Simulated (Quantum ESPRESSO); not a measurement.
# C (Diamond): band edges against volume, part 2 of 3

How do the gap and the masses of C (Diamond) follow its volume? The cell was relaxed beforehand at this level; its volume lies 0.4 % over that of the starting entry.

Quantum ESPRESSO 7.5; DFT PBE, scalar-relativistic, plane waves, PseudoDojo norm-conserving pseudopotentials, table sr-pbe-0.4.1-standard.

So far, gap (eV): step 4 (band edges, V/V0 = 1) 4.17; step 6 (cell volume -2.0 %) 4.22; step 8 (cell volume +2.0 %) 4.13.

## Step 10: Band edges, V/V0 = 0.96

bands.in

```
 &control
  verbosity = 'high'
    calculation='bands',
    prefix='x',
    outdir='./tmp',
    pseudo_dir='./pseudo',
 /
 &system
  nbnd = 12
    ibrav=0,
    nat=2,
    ntyp=1,
    ecutwfc=82.0,
    occupations='smearing',
    smearing='gaussian',
    degauss=0.001,
 /
 &electrons
  diago_full_acc = .true.
  diago_thr_init = 1.0d-9
    conv_thr=1.0d-10,
    mixing_beta=0.7,
    electron_maxstep=100,
 /
ATOMIC_SPECIES
 C      12.0110  C.upf
CELL_PARAMETERS angstrom
     0.000000000    1.761734288    1.761734288
     1.761734288    0.000000000    1.761734288
     1.761734288    1.761734288    0.000000000
ATOMIC_POSITIONS crystal
 C      0.500000000   0.500000000   0.500000000
 C      0.750000000   0.750000000   0.750000000
K_POINTS crystal
 106
   0.000000000  0.362808528  0.362808528 1
   0.000000000  0.374024077  0.374024077 1
   0.011215549  0.362808528  0.374024077 1
   0.011215549  0.374024077  0.362808528 1
   0.007930591  0.370739119  0.378669709 1
  -0.007930591  0.370739119  0.362808528 1
   0.007930591  0.378669709  0.370739119 1
  -0.007930591  0.362808528  0.370739119 1
      [... 98 more points cut here ...]
```

The run is started by

```sh
$ OMP_NUM_THREADS=1 mpirun -n 4 pw.x -nk 4 -in bands.in > bands.out
```

The program printed:

```text
[banner, memory and clock lines left out]
Program PWSCF v.7.5

     Atomic positions and unit cell read from directory:
     ./tmp/x.save/

     Message from routine setup:
     using ibrav=0 with symmetry is DISCOURAGED, use correct ibrav instead

     G-vector sticks info

     bravais-lattice index     =            0
     lattice parameter (alat)  =       4.7082  a.u.
     unit-cell volume          =      73.7985 (a.u.)^3
     number of atoms/cell      =            2
     number of atomic types    =            1
     number of electrons       =         8.00
[...]
36.6783  38.0847  48.0301  48.9842

          k = 0.5131 0.0159 0.0000 (   926 PWs)   bands (ev):

    -3.0899   5.7135   8.1715   8.1822  18.3223  21.2434  29.3239  29.3451
    36.5331  38.0082  47.5327  49.1649

          k = 0.5131 0.0000 0.0159 (   926 PWs)   bands (ev):

    -3.0899   5.7135   8.1715   8.1822  18.3223  21.2434  29.3239  29.3451
    36.5331  38.0082  47.5327  49.1649

     [... levels at further points cut ...]
          k = 0.0069-0.0069-0.0069 (   941 PWs)   bands (ev):

    -7.9554  14.0110  14.0261  14.0261  19.7652  19.7652  19.7718  28.2112
    33.8078  41.1781  41.1781  42.0685

     XML data file, pseudopotentials, collected wavefunctions
```

Elapsed: 2.7 s, on 4 MPI ranks of Arm Neoverse V2, shared host; peak memory 0.16 GiB.

Principal masses from central differences at 0.008 and 0.03 1/Å; none where several bands meet, where no mass tensor could be fitted or where the gap at the point is too small for a parabola; 0.04 and 0.08 1/Å away from Γ, extrapolated to zero step, since the plane-wave count jumps with k. Band extrema:

| band | point | k1 | k2 | k3 | valleys in the zone | degeneracy | E - E_VBM (eV) | direct gap there (eV) | m1 (m_e) | m2 (m_e) | m3 (m_e) | DOS mass of one valley (m_e) | conductivity mass (m_e) | non-parabolicity (1/eV) |
| --- | --- | --- | --- | --- | --- | --- | --- | --- | --- | --- | --- | --- | --- | --- |
| conduction | Γ-X 0.73 | 0 | 0.3628 | 0.3628 | 6 | 1 | 4.27 | 10.12 | 0.289 | 0.289 | 1.69 | 0.521 | 0.4 | - |
| valence | Γ | 0 | 0 | 0 | 1 | 3 | 0 | 5.728 | - | - | - | - | - | - |

The gap is 4.270 eV, +96 meV against the first member of the series.

## Step 11: Cell, V/V0 = 1.04

The cell differs from the one that the last finished run ended in (a 2.491 → 2.559 Å, b 2.491 → 2.559 Å, c 2.491 → 2.559 Å).

scf.in

```
 &control
    calculation='scf',
    prefix='x',
    outdir='./tmp',
    pseudo_dir='./pseudo',
    tprnfor=.true.,
    tstress=.true.,
 /
 &system
    ibrav=0,
    nat=2,
    ntyp=1,
    ecutwfc=82.0,
    occupations='smearing',
    smearing='gaussian',
    degauss=0.001,
 /
 &electrons
    conv_thr=1.0d-10,
    mixing_beta=0.7,
    electron_maxstep=100,
 /
ATOMIC_SPECIES
 C      12.0110  C.upf
CELL_PARAMETERS angstrom
     0.000000000    1.809371627    1.809371627
     1.809371627    0.000000000    1.809371627
     1.809371627    1.809371627    0.000000000
ATOMIC_POSITIONS crystal
 C      0.500000000   0.500000000   0.500000000
 C      0.750000000   0.750000000   0.750000000
K_POINTS automatic
 8 8 8 0 0 0
```

The run is started by

```sh
$ OMP_NUM_THREADS=1 mpirun -n 4 pw.x -nk 4 -in scf.in > scf.out
```

The program printed:

```text
[banner, memory and clock lines left out]
Program PWSCF v.7.5

     Message from routine setup:
     using ibrav=0 with symmetry is DISCOURAGED, use correct ibrav instead

     G-vector sticks info

     bravais-lattice index     =            0
     lattice parameter (alat)  =       4.8355  a.u.
     unit-cell volume          =      79.9484 (a.u.)^3
     number of atoms/cell      =            2
     number of atomic types    =            1
[...]
Total force =     0.000000     Total SCF correction =     0.000000

     Computing stress (Cartesian axis) and pressure

          total   stress  (Ry/bohr**3)                   (kbar)     P=     -157.82
  -0.00107285  -0.00000000  -0.00000000         -157.82       -0.00       -0.00
  -0.00000000  -0.00107285   0.00000000           -0.00     -157.82        0.00
  -0.00000000   0.00000000  -0.00107285           -0.00        0.00     -157.82

     XML data file, charge density, pseudopotentials, collected wavefunctions
[key lines of the parts left out:]
!    total energy              =     -24.07405762 Ry
the Fermi energy is    14.8801 ev
convergence has been achieved in   7 iterations
```

Wall time 1.2 s (4 MPI ranks); peak memory 0.16 GiB.

The pressure is -15.78 GPa.

The run ends at a pressure of -15.78 GPa.

## Step 12: Band edges, V/V0 = 1.04

bands.in

```
 &control
  verbosity = 'high'
    calculation='bands',
    prefix='x',
    outdir='./tmp',
    pseudo_dir='./pseudo',
 /
 &system
  nbnd = 12
    ibrav=0,
    nat=2,
    ntyp=1,
    ecutwfc=82.0,
    occupations='smearing',
    smearing='gaussian',
    degauss=0.001,
 /
 &electrons
  diago_full_acc = .true.
  diago_thr_init = 1.0d-9
    conv_thr=1.0d-10,
    mixing_beta=0.7,
    electron_maxstep=100,
 /
ATOMIC_SPECIES
 C      12.0110  C.upf
CELL_PARAMETERS angstrom
     0.000000000    1.809371627    1.809371627
     1.809371627    0.000000000    1.809371627
     1.809371627    1.809371627    0.000000000
ATOMIC_POSITIONS crystal
 C      0.500000000   0.500000000   0.500000000
 C      0.750000000   0.750000000   0.750000000
K_POINTS crystal
 106
   0.000000000  0.360162753  0.360162753 1
   0.000000000  0.371681570  0.371681570 1
   0.011518818  0.360162753  0.371681570 1
   0.011518818  0.371681570  0.360162753 1
   0.008145034  0.368307787  0.376452821 1
  -0.008145034  0.368307787  0.360162753 1
   0.008145034  0.376452821  0.368307787 1
  -0.008145034  0.360162753  0.368307787 1
      [... 98 more points cut here ...]
```

The run is started by

```sh
$ OMP_NUM_THREADS=1 mpirun -n 4 pw.x -nk 4 -in bands.in > bands.out
```

The program printed:

```text
[banner, memory and clock lines left out]
Program PWSCF v.7.5

     Atomic positions and unit cell read from directory:
     ./tmp/x.save/

     Message from routine setup:
     using ibrav=0 with symmetry is DISCOURAGED, use correct ibrav instead

     G-vector sticks info

     bravais-lattice index     =            0
     lattice parameter (alat)  =       4.8355  a.u.
     unit-cell volume          =      79.9484 (a.u.)^3
     number of atoms/cell      =            2
     number of atomic types    =            1
     number of electrons       =         8.00
[...]
33.6046  35.3304  45.2382  46.0420

          k = 0.5093 0.0163 0.0000 (  1016 PWs)   bands (ev):

    -3.7912   4.6417   7.1932   7.2046  16.6923  19.6003  26.8053  26.8264
    33.4532  35.2665  44.7445  46.2072

          k = 0.5093 0.0000 0.0163 (  1016 PWs)   bands (ev):

    -3.7912   4.6417   7.1932   7.2046  16.6923  19.6003  26.8053  26.8264
    33.4532  35.2665  44.7445  46.2072

     [... levels at further points cut ...]
          k = 0.0071-0.0071-0.0071 (   965 PWs)   bands (ev):

    -8.3229  12.5678  12.5827  12.5827  18.0961  18.0961  18.1020  24.9401
    31.3431  38.8272  38.8272  39.7151

     XML data file, pseudopotentials, collected wavefunctions
```

It took 2.6 s on 4 MPI ranks; peak memory 0.16 GiB; 10 s of CPU time.

Principal masses from central differences at 0.008 and 0.03 1/Å; none where several bands meet, where no mass tensor could be fitted or where the gap at the point is too small for a parabola; 0.04 and 0.08 1/Å away from Γ, extrapolated to zero step, since the plane-wave count jumps with k. Band extrema:

| band | point | k1 | k2 | k3 | valleys in the zone | degeneracy | E - E_VBM (eV) | direct gap there (eV) | m1 (m_e) | m2 (m_e) | m3 (m_e) | DOS mass of one valley (m_e) | conductivity mass (m_e) | non-parabolicity (1/eV) |
| --- | --- | --- | --- | --- | --- | --- | --- | --- | --- | --- | --- | --- | --- | --- |
| conduction | Γ-X 0.72 | 0 | 0.3602 | 0.3602 | 6 | 1 | 4.084 | 9.465 | 0.291 | 0.291 | 1.63 | 0.517 | 0.401 | - |
| valence | Γ | 0 | 0 | 0 | 1 | 3 | 0 | 5.502 | - | - | - | - | - | - |

The gap is 4.084 eV, -90 meV against the first member of the series.

## Step 13: Cell, V/V0 = 0.94

The cell differs from the one that the last finished run ended in (a 2.559 → 2.474 Å, b 2.559 → 2.474 Å, c 2.559 → 2.474 Å).

scf.in, as its differences from that of step 11:

```diff
@@ -25,5 +25,5 @@
 CELL_PARAMETERS angstrom
-     0.000000000    1.809371627    1.809371627
-     1.809371627    0.000000000    1.809371627
-     1.809371627    1.809371627    0.000000000
+     0.000000000    1.749414065    1.749414065
+     1.749414065    0.000000000    1.749414065
+     1.749414065    1.749414065    0.000000000
 ATOMIC_POSITIONS crystal
```

The run is started by

```sh
$ OMP_NUM_THREADS=1 mpirun -n 4 pw.x -nk 4 -in scf.in > scf.out
```

The program printed:

```text
[banner, memory and clock lines left out]
Program PWSCF v.7.5

     Message from routine setup:
     using ibrav=0 with symmetry is DISCOURAGED, use correct ibrav instead

     G-vector sticks info

     bravais-lattice index     =            0
     lattice parameter (alat)  =       4.6753  a.u.
     unit-cell volume          =      72.2611 (a.u.)^3
     number of atoms/cell      =            2
     number of atomic types    =            1
[...]
Total force =     0.000000     Total SCF correction =     0.000000

     Computing stress (Cartesian axis) and pressure

          total   stress  (Ry/bohr**3)                   (kbar)     P=      300.54
   0.00204303   0.00000000   0.00000000          300.54        0.00        0.00
   0.00000000   0.00204303   0.00000000            0.00      300.54        0.00
   0.00000000   0.00000000   0.00204303            0.00        0.00      300.54

     XML data file, charge density, pseudopotentials, collected wavefunctions
[key lines of the parts left out:]
!    total energy              =     -24.07115720 Ry
the Fermi energy is    17.1726 ev
convergence has been achieved in   7 iterations
```

Wall time 1.2 s (4 MPI ranks); peak memory 0.16 GiB; 4.6 s of CPU time.

The pressure is 30.05 GPa.

The run ends at a pressure of 30.05 GPa.

## Step 14: Band edges, V/V0 = 0.94

bands.in

```
 &control
  verbosity = 'high'
    calculation='bands',
    prefix='x',
    outdir='./tmp',
    pseudo_dir='./pseudo',
 /
 &system
  nbnd = 12
    ibrav=0,
    nat=2,
    ntyp=1,
    ecutwfc=82.0,
    occupations='smearing',
    smearing='gaussian',
    degauss=0.001,
 /
 &electrons
  diago_full_acc = .true.
  diago_thr_init = 1.0d-9
    conv_thr=1.0d-10,
    mixing_beta=0.7,
    electron_maxstep=100,
 /
ATOMIC_SPECIES
 C      12.0110  C.upf
CELL_PARAMETERS angstrom
     0.000000000    1.749414065    1.749414065
     1.749414065    0.000000000    1.749414065
     1.749414065    1.749414065    0.000000000
ATOMIC_POSITIONS crystal
 C      0.500000000   0.500000000   0.500000000
 C      0.750000000   0.750000000   0.750000000
K_POINTS crystal
 106
   0.000000000  0.363619307  0.363619307 1
   0.000000000  0.374756423  0.374756423 1
   0.011137116  0.363619307  0.374756423 1
   0.011137116  0.374756423  0.363619307 1
   0.007875130  0.371494437  0.379369567 1
  -0.007875130  0.371494437  0.363619307 1
   0.007875130  0.379369567  0.371494437 1
  -0.007875130  0.363619307  0.371494437 1
      [... 98 more points cut here ...]
```

The run is started by

```sh
$ OMP_NUM_THREADS=1 mpirun -n 4 pw.x -nk 4 -in bands.in > bands.out
```

The program printed:

```text
[banner, memory and clock lines left out]
Program PWSCF v.7.5

     Atomic positions and unit cell read from directory:
     ./tmp/x.save/

     Message from routine setup:
     using ibrav=0 with symmetry is DISCOURAGED, use correct ibrav instead

     G-vector sticks info

     bravais-lattice index     =            0
     lattice parameter (alat)  =       4.6753  a.u.
     unit-cell volume          =      72.2611 (a.u.)^3
     number of atoms/cell      =            2
     number of atomic types    =            1
     number of electrons       =         8.00
[...]
37.5308  38.8395  48.7966  49.7838

          k = 0.5142 0.0158-0.0000 (   910 PWs)   bands (ev):

    -2.8945   6.0006   8.4377   8.4482  18.7678  21.6821  30.0158  30.0370
    37.3881  38.7596  48.2975  49.9691

          k = 0.5142 0.0000 0.0158 (   910 PWs)   bands (ev):

    -2.8945   6.0006   8.4377   8.4482  18.7678  21.6821  30.0158  30.0370
    37.3881  38.7596  48.2975  49.9691

     [... levels at further points cut ...]
          k = 0.0068-0.0068-0.0068 (   905 PWs)   bands (ev):

    -7.8534  14.4064  14.4216  14.4216  20.2204  20.2204  20.2271  29.1030
    34.4834  41.8194  41.8194  42.7096

     XML data file, pseudopotentials, collected wavefunctions
```

Elapsed: 2.6 s, on 4 MPI ranks; peak memory 0.16 GiB; 10 s of CPU time.

Principal masses from central differences at 0.008 and 0.03 1/Å; none where several bands meet, where no mass tensor could be fitted or where the gap at the point is too small for a parabola; 0.04 and 0.08 1/Å away from Γ, extrapolated to zero step, since the plane-wave count jumps with k. Band extrema:

| band | point | k1 | k2 | k3 | valleys in the zone | degeneracy | E - E_VBM (eV) | direct gap there (eV) | m1 (m_e) | m2 (m_e) | m3 (m_e) | DOS mass of one valley (m_e) | conductivity mass (m_e) | non-parabolicity (1/eV) |
| --- | --- | --- | --- | --- | --- | --- | --- | --- | --- | --- | --- | --- | --- | --- |
| conduction | Γ-X 0.73 | 0 | 0.3636 | 0.3636 | 6 | 1 | 4.32 | 10.3 | 0.288 | 0.288 | 1.68 | 0.519 | 0.398 | - |
| valence | Γ | 0 | 0 | 0 | 1 | 3 | 0 | 5.787 | - | - | - | - | - | - |

The gap is 4.320 eV, +146 meV against the first member of the series.

## Step 15: Cell, V/V0 = 1.06

The cell differs from the one that the last finished run ended in (a 2.474 → 2.575 Å, b 2.474 → 2.575 Å, c 2.474 → 2.575 Å).

scf.in, as its differences from that of step 13:

```diff
@@ -25,5 +25,5 @@
 CELL_PARAMETERS angstrom
-     0.000000000    1.749414065    1.749414065
-     1.749414065    0.000000000    1.749414065
-     1.749414065    1.749414065    0.000000000
+     0.000000000    1.820896598    1.820896598
+     1.820896598    0.000000000    1.820896598
+     1.820896598    1.820896598    0.000000000
 ATOMIC_POSITIONS crystal
```

The run is started by

```sh
$ OMP_NUM_THREADS=1 mpirun -n 4 pw.x -nk 4 -in scf.in > scf.out
```

The program printed:

```text
[banner, memory and clock lines left out]
Program PWSCF v.7.5

     Message from routine setup:
     using ibrav=0 with symmetry is DISCOURAGED, use correct ibrav instead

     G-vector sticks info

     bravais-lattice index     =            0
     lattice parameter (alat)  =       4.8663  a.u.
     unit-cell volume          =      81.4859 (a.u.)^3
     number of atoms/cell      =            2
     number of atomic types    =            1
[...]
Total force =     0.000000     Total SCF correction =     0.000000

     Computing stress (Cartesian axis) and pressure

          total   stress  (Ry/bohr**3)                   (kbar)     P=     -226.37
  -0.00153885   0.00000000   0.00000000         -226.37        0.00        0.00
   0.00000000  -0.00153885   0.00000000            0.00     -226.37        0.00
   0.00000000   0.00000000  -0.00153885            0.00        0.00     -226.37

     XML data file, charge density, pseudopotentials, collected wavefunctions
[key lines of the parts left out:]
!    total energy              =     -24.07206346 Ry
the Fermi energy is    14.4679 ev
convergence has been achieved in   7 iterations
```

The job ended after 1.2 s (4 MPI ranks; peak memory 0.16 GiB; 4.6 s of CPU time).

The pressure is -22.64 GPa.

The run ends at a pressure of -22.64 GPa.

## Step 16: Band edges, V/V0 = 1.06

bands.in

```
 &control
  verbosity = 'high'
    calculation='bands',
    prefix='x',
    outdir='./tmp',
    pseudo_dir='./pseudo',
 /
 &system
  nbnd = 12
    ibrav=0,
    nat=2,
    ntyp=1,
    ecutwfc=82.0,
    occupations='smearing',
    smearing='gaussian',
    degauss=0.001,
 /
 &electrons
  diago_full_acc = .true.
  diago_thr_init = 1.0d-9
    conv_thr=1.0d-10,
    mixing_beta=0.7,
    electron_maxstep=100,
 /
ATOMIC_SPECIES
 C      12.0110  C.upf
CELL_PARAMETERS angstrom
     0.000000000    1.820896598    1.820896598
     1.820896598    0.000000000    1.820896598
     1.820896598    1.820896598    0.000000000
ATOMIC_POSITIONS crystal
 C      0.500000000   0.500000000   0.500000000
 C      0.750000000   0.750000000   0.750000000
K_POINTS crystal
 106
   0.000000000  0.359652566  0.359652566 1
   0.000000000  0.371244754  0.371244754 1
   0.011592188  0.359652566  0.371244754 1
   0.011592188  0.371244754  0.359652566 1
   0.008196915  0.367849481  0.376046395 1
  -0.008196915  0.367849481  0.359652566 1
   0.008196915  0.376046395  0.367849481 1
  -0.008196915  0.359652566  0.367849481 1
      [... 98 more points cut here ...]
```

The run is started by

```sh
$ OMP_NUM_THREADS=1 mpirun -n 4 pw.x -nk 4 -in bands.in > bands.out
```

The program printed:

```text
[banner, memory and clock lines left out]
Program PWSCF v.7.5

     Atomic positions and unit cell read from directory:
     ./tmp/x.save/

     Message from routine setup:
     using ibrav=0 with symmetry is DISCOURAGED, use correct ibrav instead

     G-vector sticks info

     bravais-lattice index     =            0
     lattice parameter (alat)  =       4.8663  a.u.
     unit-cell volume          =      81.4859 (a.u.)^3
     number of atoms/cell      =            2
     number of atomic types    =            1
     number of electrons       =         8.00
[...]
32.9122  34.7014  44.6019  45.3641

          k = 0.5086 0.0164 0.0000 (  1028 PWs)   bands (ev):

    -3.9483   4.3907   6.9681   6.9796  16.3188  19.2141  26.2316  26.2526
    32.7602  34.6405  44.1083  45.5262

          k = 0.5086-0.0000 0.0164 (  1028 PWs)   bands (ev):

    -3.9483   4.3907   6.9681   6.9796  16.3188  19.2141  26.2316  26.2526
    32.7602  34.6405  44.1083  45.5262

     [... levels at further points cut ...]
          k = 0.0071-0.0071-0.0071 (   965 PWs)   bands (ev):

    -8.4059  12.2378  12.2527  12.2527  17.7127  17.7127  17.7184  24.1896
    30.7801  38.2876  38.2876  39.1741

     XML data file, pseudopotentials, collected wavefunctions
```

Run time: 2.7 s. Hardware: 4 MPI ranks; peak memory 0.16 GiB.

Principal masses from central differences at 0.008 and 0.03 1/Å; none where several bands meet, where no mass tensor could be fitted or where the gap at the point is too small for a parabola; 0.04 and 0.08 1/Å away from Γ, extrapolated to zero step, since the plane-wave count jumps with k. Band extrema:

| band | point | k1 | k2 | k3 | valleys in the zone | degeneracy | E - E_VBM (eV) | direct gap there (eV) | m1 (m_e) | m2 (m_e) | m3 (m_e) | DOS mass of one valley (m_e) | conductivity mass (m_e) | non-parabolicity (1/eV) |
| --- | --- | --- | --- | --- | --- | --- | --- | --- | --- | --- | --- | --- | --- | --- |
| conduction | Γ-X 0.72 | 0 | 0.3597 | 0.3597 | 6 | 1 | 4.04 | 9.317 | 0.291 | 0.291 | 1.61 | 0.515 | 0.4 | - |
| valence | Γ | 0 | 0 | 0 | 1 | 3 | 0 | 5.449 | - | - | - | - | - | - |

The gap is 4.040 eV, -134 meV against the first member of the series.

[end of part 2 of 3]

[Launcher and loader lines and one remark on files are left out of these logs.]

[Logs are printed without paths, hosts, clocks, repeated set-up lines and the standing remarks that a program may print on its own settings, such as how far it seeks lower states.]

[Hosts, paths, dates, database ids (printed as entryN), source tags and the programs' standing remarks are cut or masked in the printed files.]
